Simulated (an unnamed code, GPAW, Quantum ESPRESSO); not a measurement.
# Monolayer T-NiO2: surface electronic structure, part 6 of 7

Wanted: the bands by layer, the work function or ionisation potential, and valence spectra of monolayer T-NiO2.

unnamed code, Quantum ESPRESSO 7.5 and GPAW 26.7.0; DFT, LDA+U, plane-wave PAW, default files, scalar-relativistic (the session's first sound run).

So far. Step 2 (The crystal that the slab is cut from): The starting moments died away, so the state found is non-magnetic. Step 4 (Layer-resolved bands, DOS and potential): The largest force component on a free atom is 0.014 eV/Å, so the atoms are at rest for these settings too. The starting moments died away, so the state found is non-magnetic.

## (8) Quantum ESPRESSO: bands

Level of this step: DFT, LDA+U, plane waves, ultrasoft GBRV pseudopotentials, scalar-relativistic (Quantum ESPRESSO).

The bands are solved at chosen points on the fixed potential, and their plane-wave coefficients give each state's share by layer.

bands.in

```
&control
  calculation = 'bands'
  prefix = 'pes'
  outdir = './tmp'
  pseudo_dir = './pp'
  verbosity = 'high'
/
&system
  ibrav = 0
  nat = 3
  ntyp = 2
  ecutwfc = 40.0
  ecutrho = 200.0
  occupations = 'smearing'
  nbnd = 24
  smearing = 'fd'
  degauss = 0.00147
  nspin = 2
  starting_magnetization(2) = 0.056
/
&electrons
  conv_thr = 1.8e-08
  mixing_beta = 0.3
  electron_maxstep = 120
  mixing_mode = 'local-TF'
  diago_full_acc = .true.
/
ATOMIC_SPECIES
O 15.9990 o_lda_v1.2.uspp.F.UPF
Ni 58.6934 ni_lda_v1.4.uspp.F.UPF
CELL_PARAMETERS angstrom
 2.798781865 0.000000000 0.000000000
 -1.399390933 2.423816195 0.000000000
 0.000000000 0.000000000 16.903088701
ATOMIC_POSITIONS crystal
O 0.666666667 0.333333333 0.553973858
Ni -0.000000000 0.000000000 0.500000000
O 0.333333333 0.666666667 0.446026142
K_POINTS crystal
48
 0.33333333 0.33333333 0.00000000 1
 0.31666667 0.31666667 0.00000000 1
 0.30000000 0.30000000 0.00000000 1
 0.28333333 0.28333333 0.00000000 1
 0.26666667 0.26666667 0.00000000 1
 0.25000000 0.25000000 0.00000000 1
 ! [... 40 more points ...]
 0.36666667 0.26666667 0.00000000 1
 0.35000000 0.30000000 0.00000000 1
HUBBARD (ortho-atomic)
U Ni-3d 6.2
```

Launch:

```bash
OMP_NUM_THREADS=1 mpirun -n 4 pw.x -nk 4 -in bands.in > bands.out
```

Log:

```text
[banner, memory and clock lines left out]
Program PWSCF v.7.5 starts

          URL

     Atomic positions and unit cell read from directory:
     ./tmp/pes.save/

     Message from routine setup:
     using ibrav=0 with symmetry is DISCOURAGED, use correct ibrav instead

     G-vector sticks info

     bravais-lattice index     =            0
     lattice parameter (alat)  =       5.2889  a.u.
     unit-cell volume          =     773.8048 (a.u.)^3
     number of atoms/cell      =            3
     number of atomic types    =            2
     number of electrons       =        30.00
     number of Kohn-Sham states=           24
     kinetic-energy cutoff     =      40.0000  Ry
     charge density cutoff     =     200.0000  Ry
     Exchange-correlation=  SLA  PZ   NOGX NOGC
                           (   1   1   0   0   0   0   0)
     Hubbard projectors: ortho-atomic
     Hubbard parameters of DFT+U (Dudarev formulation) in eV:
     U(Ni-3d) =  6.2000

     Internal variables: lda_plus_u =T, lda_plus_u_kind = 0

     Internal variables: orbital_resolved =F, hub_pot_fix =F, apply_U = F

     celldm(1)=   5.288931  celldm(2)=   0.000000  celldm(3)=   0.000000
     celldm(4)=   0.000000  celldm(5)=   0.000000  celldm(6)=   0.000000

     crystal axes: (cart. coord. in units of alat)
               a(1) = (   1.000000   0.000000   0.000000 )
               a(2) = (  -0.500000   0.866025   0.000000 )
               a(3) = (   0.000000   0.000000   6.039445 )

     reciprocal axes: (cart. coord. in units 2 pi/alat)
               b(1) = (  1.000000  0.577350 -0.000000 )
               b(2) = (  0.000000  1.154701  0.000000 )
               b(3) = (  0.000000 -0.000000  0.165578 )

     PseudoPot. # 1 for O  read from file:
     ./pp/o_lda_v1.2.uspp.F.UPF
     Pseudo is Ultrasoft + core correction, Zval =  6.0
     Generated by new atomic code, or converted to UPF format
     Using radial grid of  737 points,  5 beta functions with:
                l(1) =   0
                l(2) =   0
                l(3) =   1
                l(4) =   1
                l(5) =   2
     Q(r) pseudized with  8 coefficients,  rinner =    0.900   0.900   0.900
                                                       0.900   0.900

     PseudoPot. # 2 for Ni read from file:
     ./pp/ni_lda_v1.4.uspp.F.UPF
     Pseudo is Ultrasoft + core correction, Zval = 18.0
     Generated by new atomic code, or converted to UPF format
     Using radial grid of  865 points,  6 beta functions with:
                l(1) =   0
                l(2) =   0
                l(3) =   1
                l(4) =   1
                l(5) =   2
                l(6) =   2
     Q(r) pseudized with 10 coefficients,  rinner =    0.980   0.980   0.980
                                                       0.980   0.980

     atomic species   valence    mass     pseudopotential
     O                 6.00    15.99900     O ( 1.00)
     Ni               18.00    58.69340     Ni( 1.00)

     Starting magnetic structure
     atomic species   magnetization
     O               0.000
     Ni              0.056

     12 Sym. Ops., with inversion, found

                                    s                        frac. trans.

      isym =  1     identity

 cryst.   s( 1) = (     1          0          0      )
                  (     0          1          0      )
                  (     0          0          1      )

 cart.    s( 1) = (  1.0000000 -0.0000000  0.0000000 )
                  (  0.0000000  1.0000000  0.0000000 )
                  (  0.0000000  0.0000000  1.0000000 )

      isym =  2     180 deg rotation - cart. axis [1,0,0]

 cryst.   s( 2) = (     1          0          0      )
                  (    -1         -1          0      )
                  (     0          0         -1      )

 cart.    s( 2) = (  1.0000000  0.0000000  0.0000000 )
                  (  0.0000000 -1.0000000  0.0000000 )
                  (  0.0000000  0.0000000 -1.0000000 )

      isym =  3     120 deg rotation - cryst. axis [0,0,1]

 cryst.   s( 3) = (     0          1          0      )
                  (    -1         -1          0      )
                  (     0          0          1      )

 cart.    s( 3) = ( -0.5000000 -0.8660254  0.0000000 )
                  (  0.8660254 -0.5000000  0.0000000 )
                  (  0.0000000  0.0000000  1.0000000 )

      isym =  4     120 deg rotation - cryst. axis [0,0,-1]

 cryst.   s( 4) = (    -1         -1          0      )
                  (     1          0          0      )
                  (     0          0          1      )

 cart.    s( 4) = ( -0.5000000  0.8660254  0.0000000 )
                  ( -0.8660254 -0.5000000  0.0000000 )
                  (  0.0000000  0.0000000  1.0000000 )

      isym =  5     180 deg rotation - cryst. axis [0,1,0]

 cryst.   s( 5) = (    -1         -1          0      )
[...]
cart.    s( 5) = ( -0.5000000 -0.8660254  0.0000000 )
[...]
isym =  6     180 deg rotation - cryst. axis [1,1,0]

 cryst.   s( 6) = (     0          1          0      )
[...]
cart.    s( 6) = ( -0.5000000  0.8660254  0.0000000 )
[...]
isym =  7     inversion

 cryst.   s( 7) = (    -1          0          0      )
[...]
cart.    s( 7) = ( -1.0000000  0.0000000  0.0000000 )
[...]
isym =  8     inv. 180 deg rotation - cart. axis [1,0,0]

 cryst.   s( 8) = (    -1          0          0      )
[...]
cart.    s( 8) = ( -1.0000000 -0.0000000  0.0000000 )
[...]
isym =  9     inv. 120 deg rotation - cryst. axis [0,0,1]

 cryst.   s( 9) = (     0         -1          0      )
[...]
cart.    s( 9) = (  0.5000000  0.8660254  0.0000000 )
[...]
isym = 10     inv. 120 deg rotation - cryst. axis [0,0,-1]

 cryst.   s(10) = (     1          1          0      )
[...]
cart.    s(10) = (  0.5000000 -0.8660254  0.0000000 )
[...]
isym = 11     inv. 180 deg rotation - cryst. axis [0,1,0]

 cryst.   s(11) = (     1          1          0      )
                  (     0         -1          0      )
                  (     0          0          1      )

 cart.    s(11) = (  0.5000000  0.8660254  0.0000000 )
                  (  0.8660254 -0.5000000  0.0000000 )
                  (  0.0000000  0.0000000  1.0000000 )

      isym = 12     inv. 180 deg rotation - cryst. axis [1,1,0]

 cryst.   s(12) = (     0         -1          0      )
                  (    -1          0          0      )
                  (     0          0          1      )

[...]

     Check: negative core charge=   -0.000006
     Generating pointlists ...
     new r_m :   0.2735 (alat units)  1.4465 (a.u.) for type    1
     new r_m :   0.2735 (alat units)  1.4465 (a.u.) for type    2

     The potential is recalculated from file :
     ./tmp/pes.save/charge-density

     negative rho (up, down):  9.700E-04 9.695E-04

     HUBBARD ENERGY =    0.2367  (Ry)

     STARTING HUBBARD OCCUPATIONS:

     =================== HUBBARD OCCUPATIONS ===================
     ------------------------ ATOM    2 ------------------------
     Tr[ns(  2)] (up, down, total) =   4.08774  4.08822  8.17596
     Atomic magnetic moment for atom   2 =  -0.00049
     SPIN  1
     eigenvalues:
       0.557  0.557  0.990  0.992  0.992
     eigenvectors (columns):
       0.000 -0.000 -1.000  0.000 -0.000
       0.762  0.090 -0.000  0.410  0.494
      -0.090  0.762 -0.000 -0.494  0.410
       0.075 -0.637 -0.000 -0.590  0.490
      -0.637 -0.075 -0.000  0.490  0.590
     occupation matrix ns (before diag.):
       0.990 -0.000 -0.000 -0.000 -0.000
      -0.000  0.736 -0.000  0.000  0.214
      -0.000 -0.000  0.736  0.214 -0.000
      -0.000  0.000  0.214  0.813  0.000
      -0.000  0.214 -0.000  0.000  0.813
     SPIN  2
     eigenvalues:
       0.557  0.557  0.990  0.992  0.992
     eigenvectors (columns):
       0.000 -0.000 -1.000  0.000 -0.000
       0.762  0.090 -0.000  0.410  0.494
      -0.090  0.762 -0.000 -0.494  0.410
       0.075 -0.637 -0.000 -0.590  0.490
      -0.637 -0.075 -0.000  0.490  0.590
     occupation matrix ns (before diag.):
       0.990 -0.000 -0.000 -0.000 -0.000
      -0.000  0.736 -0.000  0.000  0.214
      -0.000 -0.000  0.736  0.214 -0.000
      -0.000  0.000  0.214  0.813  0.000
      -0.000  0.214 -0.000  0.000  0.813

     Number of occupied Hubbard levels =    8.1760

     Atomic wfc used for Hubbard projectors are orthogonalized

     Starting wfcs are   21 randomized atomic wfcs +    3 random wfcs

     Band Structure Calculation
     Davidson diagonalization with overlap

     Computing kpt #:     1  of    24 on this pool

     Computing kpt #:     2  of    24 on this pool

     Computing kpt #:     3  of    24 on this pool

     Computing kpt #:     4  of    24 on this pool

     Computing kpt #:     5  of    24 on this pool

     Computing kpt #:     6  of    24 on this pool

     Computing kpt #:     7  of    24 on this pool

     Computing kpt #:     8  of    24 on this pool

     Computing kpt #:     9  of    24 on this pool

     Computing kpt #:    10  of    24 on this pool

     Computing kpt #:    11  of    24 on this pool

     Computing kpt #:    12  of    24 on this pool

     Computing kpt #:    13  of    24 on this pool

     Computing kpt #:    14  of    24 on this pool

     Computing kpt #:    15  of    24 on this pool

     Computing kpt #:    16  of    24 on this pool

     Computing kpt #:    17  of    24 on this pool

     Computing kpt #:    18  of    24 on this pool

     Computing kpt #:    19  of    24 on this pool

     Computing kpt #:    20  of    24 on this pool

     Computing kpt #:    21  of    24 on this pool

     Computing kpt #:    22  of    24 on this pool

     Computing kpt #:    23  of    24 on this pool

     Computing kpt #:    24  of    24 on this pool

     ethr =  6.00E-11,  avg # of iterations = 29.5

     End of band structure calculation

 ------ SPIN UP ------------

          k = 0.3333 0.5774 0.0000 (  3285 PWs)   bands (ev):

  -107.2270 -68.1812 -68.1812 -67.7724 -21.4439 -21.4439 -10.8493 -10.8493
    -9.4600  -8.6179  -8.0646  -8.0646  -6.9653  -6.1796  -6.1796  -2.5906
    -2.5906  10.0301  10.2006  10.5230  10.5230  11.4485  11.6731  11.6731

          k = 0.3167 0.5485 0.0000 (  3289 PWs)   bands (ev):

  -107.2270 -68.1839 -68.1783 -67.7725 -21.4824 -21.4140 -10.9289 -10.7813
    -9.4270  -8.6328  -8.1272  -7.9866  -7.0073  -6.2420  -6.0749  -2.6063
    -2.5691   9.8483  10.0186  10.4544  10.6268  11.2551  11.5786  11.5895

          k = 0.3000 0.5196 0.0000 (  3297 PWs)   bands (ev):

  -107.2271 -68.1859 -68.1754 -67.7726 -21.5413 -21.3826 -10.9929 -10.7413
    -9.3428  -8.6875  -8.1447  -7.9269  -7.0806  -6.3005  -5.9162  -2.6192
    -2.5443   9.4034   9.5457  10.4390  10.6230  10.7847  11.3012  11.4447

          k = 0.2833 0.4907 0.0000 (  3283 PWs)   bands (ev):

  -107.2272 -68.1872 -68.1724 -67.7728 -21.6216 -21.3500 -11.0414 -10.7067
    -9.2449  -8.7762  -8.1173  -7.9167  -7.1105  -6.3435  -5.7402  -2.6267
    -2.5253   8.8726   8.9827   9.9013  10.4868  10.6437  11.1130  11.2039

          k = 0.2667 0.4619 0.0000 (  3291 PWs)   bands (ev):

  -107.2274 -68.1877 -68.1694 -67.7731 -21.7231 -21.3165 -11.0755 -10.6584
    -9.1834  -8.8719  -8.0536  -7.9749  -7.0565  -6.3597  -5.5654  -2.6267
    -2.5197   8.3276   8.3982   9.2578  10.0945  10.4170  10.9330  11.3028

          k = 0.2500 0.4330 0.0000 (  3289 PWs)   bands (ev):

  -107.2277 -68.1874 -68.1665 -67.7735 -21.8444 -21.2827 -11.0953 -10.5855
[...]
k = 0.2333 0.4041 0.0000 (  3297 PWs)   bands (ev):

[...]
k = 0.2167 0.3753 0.0000 (  3301 PWs)   bands (ev):

[...]
k = 0.2000 0.3464 0.0000 (  3299 PWs)   bands (ev):

[...]
k = 0.1833 0.3175 0.0000 (  3291 PWs)   bands (ev):

[...]
k = 0.1667 0.2887 0.0000 (  3307 PWs)   bands (ev):

[...]
k = 0.1500 0.2598 0.0000 (  3303 PWs)   bands (ev):

[...]
k = 0.1333 0.2309 0.0000 (  3331 PWs)   bands (ev):

[...]
k = 0.1167 0.2021 0.0000 (  3315 PWs)   bands (ev):

[...]
k = 0.1000 0.1732 0.0000 (  3327 PWs)   bands (ev):

[...]
k = 0.0833 0.1443 0.0000 (  3321 PWs)   bands (ev):

[...]
------ SPIN DOWN ----------

[...]
k = 0.4667 0.3464 0.0000 (  3290 PWs)   bands (ev):

[...]
k = 0.4500 0.3753 0.0000 (  3314 PWs)   bands (ev):

[...]
k = 0.4333 0.4041 0.0000 (  3302 PWs)   bands (ev):

[...]
k = 0.4167 0.4330 0.0000 (  3288 PWs)   bands (ev):

[...]
k = 0.4000 0.4619 0.0000 (  3280 PWs)   bands (ev):

[...]
k = 0.3833 0.4907 0.0000 (  3290 PWs)   bands (ev):

[...]
-9.2526  -8.5742  -8.2713  -7.7705  -7.3693  -6.0510  -6.0451  -2.5501
    -2.5379   9.4524   9.7934   9.9133  10.0078  10.9605  11.0290  11.3360

          k = 0.3667 0.5196 0.0000 (  3288 PWs)   bands (ev):

  -107.2278 -68.1873 -68.1755 -67.7731 -21.4975 -21.4183 -11.0971 -10.6434
    -9.3446  -8.6201  -8.2126  -7.8734  -7.1704  -6.1275  -6.0778  -2.5837
    -2.5607   9.7025   9.9776  10.1702  10.2641  11.1828  11.3375  11.5824

          k = 0.3500 0.5485 0.0000 (  3292 PWs)   bands (ev):

  -107.2277 -68.1847 -68.1789 -67.7730 -21.4716 -21.4233 -10.9569 -10.7543
    -9.4271  -8.6239  -8.1434  -7.9750  -7.0207  -6.1904  -6.1225  -2.5993
    -2.5751   9.9173  10.1250  10.3975  10.4826  11.3807  11.6624  11.6733

     XML data file, pseudopotentials, collected wavefunctions

     Hubbard U routines
```

A(k,E), total, spin up over k along the path and E. Zero: valence-band maximum.

Ten even steps from '_' (0.01 eV⁻¹) to '@' (3.35 eV⁻¹), each cell a mean:
```
____________________________________________________________
____________________________________________________________
____________________________________________________________
____________________________________________________________
____________________________________________________________
________________....::==++==--::..................__________
::::----::------==++==--::--====--::::::::------======----::
==============----..__________..----::------::::::::--======
__________________________________......____________________
____________________________________________________________
________..::----::..............::::::..____________________
____..----::::==##@@@@@@@@@@@@@@%%++------::..______________
====--::::==**==::--==++++++++--::==****----======++****++==
========++--....--::..______..::--::::--++**++==--::::::--==
--====--::::----..________________::------========--::::----
====++====::..__________..______________..::--==++**##**++==
**++======--------==++******++==--........::====++######****
--==++++==----====--::......::--++****######****++======----
----::::==++**++::....________....--++####**++++++--::::----
......::--======++++============++++==::..______..::--::....
**++++==------==++**************++--::..____________..::++**
......::::......____..........__....::----::........::--::..
```
Columns: k along the path (Å⁻¹) from 0 to 3.54; rows upwards: E (eV) from -6.81 to 6.59.

Peaks of A(k,E) at the labelled points: for each region the eleven nearest the zero at most, each over 6 % of that point's highest, and the highest may be left out; weight and spread sum the levels within three half widths or 0.3 eV, so near peaks share levels. Peaks of the spectral function, the first 40 of 59 rows:

```csv
point,weight on,E (eV),A (1/eV),weight near the peak,rms spread of levels (eV)
K,total,-5.99,6.512,4,0
K,total,-4.59,3.658,2,0
K,total,-3.75,4.246,6,0.261
K,total,-3.21,7.012,6,0.261
K,total,-2.11,3.864,2,0
K,total,-1.31,6.681,4,0
K,total,2.27,6.411,4,0
K,top,-5.99,0.113,0.069,0
K,top,-4.59,0.084,0.047,0
K,top,-3.21,0.202,0.123,0.081
K,top,-2.09,0.136,0.063,0
K,top,-1.31,0.462,0.285,0
K,top,2.27,0.29,0.181,0
K,middle,-5.99,3.28,2.023,0
K,middle,-4.59,1.072,0.499,0
K,middle,-3.75,2.88,3.642,0.272
K,middle,-3.21,3.77,3.642,0.272
K,middle,-2.09,0.791,0.294,0
K,middle,-1.31,2.736,1.659,0
K,middle,2.27,2.878,1.796,0
Γ,total,-6.01,4.525,6,0.196
Γ,total,-5.65,7.055,6,0.196
Γ,total,-3.59,6.495,4,0
Γ,total,-0.69,8.273,8,0.161
Γ,total,-0.45,8.357,8,0.161
Γ,total,3.05,6.416,4,0
Γ,top,-6.05,0.307,0.22,0.151
Γ,top,-0.73,1.006,0.736,0.124
Γ,top,3.05,0.218,0.134,0
Γ,middle,-5.65,4.936,3.892,0.183
Γ,middle,-3.59,4.693,2.909,0
Γ,middle,-0.71,2.988,2.548,0.155
Γ,middle,3.05,2.352,1.465,0
M,total,-4.37,5.374,6,0.253
M,total,-4.05,4.806,6,0.253
M,total,-3.41,4.197,4,0.294
M,total,-2.83,4.106,4,0.294
M,total,-2.19,4.018,2,0
M,total,-1.51,4.102,4,0.238
M,total,-1.07,3.885,4,0.238
```

Levels are drawn here with a half width of 0.2 eV, so heights of A(k,E) don't compare between steps with other widths.

[end of part 6 of 7]

[Logs are printed without paths, hosts, clocks, repeated set-up lines and the standing remarks that a program may print on its own settings, such as how far it seeks lower states.]

[Hosts, paths, dates, database ids (printed as entryN), source tags and the programs' standing remarks are cut or masked in the printed files.]

[Maps of the electrostatic potential energy from the unnamed code leave out the sawtooth potential of an applied field or a dipole correction, so their vacuum need not be flat; work functions include it.]
